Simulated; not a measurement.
Entries from a set of simulations; values are calculated unless marked as measured.

## Structural relaxation of a frame of liquid acetonitrile from 298 K (186 atoms)

The cell holds 186 atoms: 62 C, 31 N and 93 H. Its edges and angles: a = 13.929 Å, b = 13.929 Å, c = 13.929 Å, α = 90.0°, β = 90.0°, γ = 90.0°. 31 acetonitrile placed at random, at 0.782 g/cm^3; overlaps pushed apart, then 10 ps at 398 K with MMFF94 bonds, angles, torsions, charges and radii (Halgren, J. Comput. Chem. 17, 490 (1996)) in harmonic and 12-6 forms. Snapshot after 20 ps at 298 K and fixed volume. The density is a measured one.; then relaxed.

| Item | Value |
| --- | --- |
| method | Kohn-Sham DFT, PBE+D4, PAW (set soft_2), plane waves |
| program | unnamed code |
| settings of one run | cutoff 420 eV, 1×1×1 k-mesh, Gaussian occupations, smearing width 0.025 eV, threads 4, repeats 1×1×1 |
| cost | 4 runs, 7.9 min in all on 4 threads of AMD EPYC 9R45, shared host (the runs of this entry) |
| notes | One k-point samples the zone, so gaps and level spacings can miss the band edges. The program’s warnings: xc potential rough in thin density. Between filled and empty levels lie 6.46 eV (at Γ alone); a semilocal functional tends to put such gaps too low. In a disordered cell it changes from sample to sample and from frame to frame. |
| energy change in the relaxation | -42.28 meV/atom |
| r.m.s. displacement | 1.111 Å |
| largest displacement | 2.609 Å |
| free energy per atom | -155.6257 eV/atom |
| pressure | -0.3154 GPa |
| r.m.s. force component | 0.0039 eV/Å |
| spacing of highest filled and lowest empty level | 6.465 eV |
| wall time of the 4 DFT runs | 7.9 min |

Relaxation lowers the energy by 42.3 meV/atom and moves atoms by 1.1 Å r.m.s.; the r.m.s. force component goes from 0.98 to 0.0039 eV/Å, the pressure goes from 0.25 to -0.32 GPa, and the gap from 5.85 to 6.46 eV. By the final cutoffs no bond was broken or made. From the first step to the last the energy fell by 7.864 eV, and the largest move was 2.61 Å (H149).

[Hosts, paths, dates, database ids (printed as entryN), source tags and the programs' standing remarks are cut or masked in the printed files.]

[The MMFF94 radii named for the starting cell were scaled by 0.96; in molecules described by MMFF94, hydrogen bound to N, O or S took a small fixed 12-6 site in their place.]
